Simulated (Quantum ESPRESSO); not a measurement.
Two runs for the In K edge of atom 1 in Sc3InN (Pm-3m). Run A: Quantum ESPRESSO XSpectra, PBEsol, excited-electron core hole (neutral cell), 10-atom cell with 6.3 Å between holes, 5×5×5 k points, dipole transitions, Lorentzian half width 0.4 eV. Run B differs in one choice.

Energy from the energy zero of the input (xe0, at the border of filled and empty states); intensity scaled to a mean of 1 over the first 20 eV:

| E (eV) | A | B |
| --- | --- | --- |
| -2.00 | 0.05 | 0.05 |
| -1.25 | 0.07 | 0.07 |
| -0.50 | 0.11 | 0.14 |
| 0.25 | 0.29 | 0.39 |
| 1.00 | 0.69 | 0.60 |
| 1.75 | 0.43 | 0.38 |
| 2.50 | 0.45 | 0.46 |
| 3.25 | 0.77 | 0.73 |
| 4.00 | 1.50 | 1.59 |
| 4.75 | 1.39 | 1.25 |
| 5.50 | 1.25 | 1.27 |
| 6.25 | 1.01 | 0.90 |
| 7.00 | 1.05 | 1.28 |
| 7.75 | 1.21 | 1.56 |
| 8.50 | 1.62 | 1.38 |
| 9.25 | 2.16 | 1.77 |
| 10.00 | 2.04 | 3.17 |
| 10.75 | 1.92 | 1.72 |
| 11.50 | 1.57 | 1.24 |
| 12.25 | 1.30 | 0.74 |
| 13.00 | 0.74 | 0.84 |
| 13.75 | 0.68 | 1.12 |
| 14.50 | 0.71 | 0.53 |
| 15.25 | 0.54 | 0.41 |
| 16.00 | 0.52 | 0.51 |
| 16.75 | 0.64 | 0.68 |
| 17.50 | 0.57 | 0.49 |
| 18.25 | 0.50 | 0.51 |
| 19.00 | 0.53 | 0.68 |
| 19.75 | 0.59 | 0.73 |
| 20.50 | 0.62 | 0.61 |
| 21.25 | 0.61 | 0.67 |
| 22.00 | 0.84 | 0.78 |
| 22.75 | 1.07 | 0.92 |
| 23.50 | 1.02 | 1.22 |
| 24.25 | 1.95 | 2.37 |
| 25.00 | 2.13 | 1.55 |
| 25.75 | 1.30 | 1.53 |
| 26.50 | 1.31 | 1.23 |
| 27.25 | 1.51 | 1.22 |
| 28.00 | 1.12 | 1.04 |
| 28.75 | 1.08 | 1.00 |
| 29.50 | 0.89 | 0.96 |
| 30.25 | 0.84 | 1.24 |
| 31.00 | 1.06 | 1.03 |
| 31.75 | 0.84 | 0.73 |

Q: What was changed?
a) the size of the supercell
b) the broadening
c) the k mesh of the spectrum
d) the volume of the cell

(a): run B changes the supercell atoms from 10 to 5. The scaled spectrum changes by 23 % r.m.s. The highest intensity below 24 eV goes from 10.3 eV (2.22) to 9.8 eV (3.33). Other settings could leave a like mark; this is the one that was changed.

Measured cost of this study's runs, whether or not they are used above (PBEsol, Sc3InN, cutoff 50 Ry), all on 4 MPI ranks of AMD EPYC 9R45 (Zen 5), shared host:

| program | run | atoms | k-mesh | core hole | wall time |
| --- | --- | --- | --- | --- | --- |
| Quantum ESPRESSO's pw.x | SCF | 5 | 6×6×6 | – | 14 s |
| Quantum ESPRESSO's pw.x | SCF | 10 | 6×6×6 | XCH | 46 s |
| Quantum ESPRESSO's xspectra.x | absorption spectrum | 10 | 5×5×5 | XCH | 66 s |
| Quantum ESPRESSO's pw.x | SCF (altered settings) | 5 | 6×6×6 | XCH | 19 s |
| Quantum ESPRESSO's xspectra.x | absorption spectrum (altered settings) | 5 | 5×5×5 | XCH | 15 s |

Each time is that of one step. Some steps read the files of earlier runs, which need not all be listed here.

[Hosts, paths, dates, database ids (printed as entryN), source tags and the programs' standing remarks are cut or masked in the printed files.]

[Lists of maxima count a maximum above −3 eV only where it reaches 4 % of the highest in the window and stands out from its surroundings by 2 % of it (1.5 % where it reaches 55 %); shoulders and weaker maxima are passed over, and of the rest the first, up to two pre-edge ones and the few strongest are named.]

[This study's Quantum ESPRESSO runs used version 7.5.]
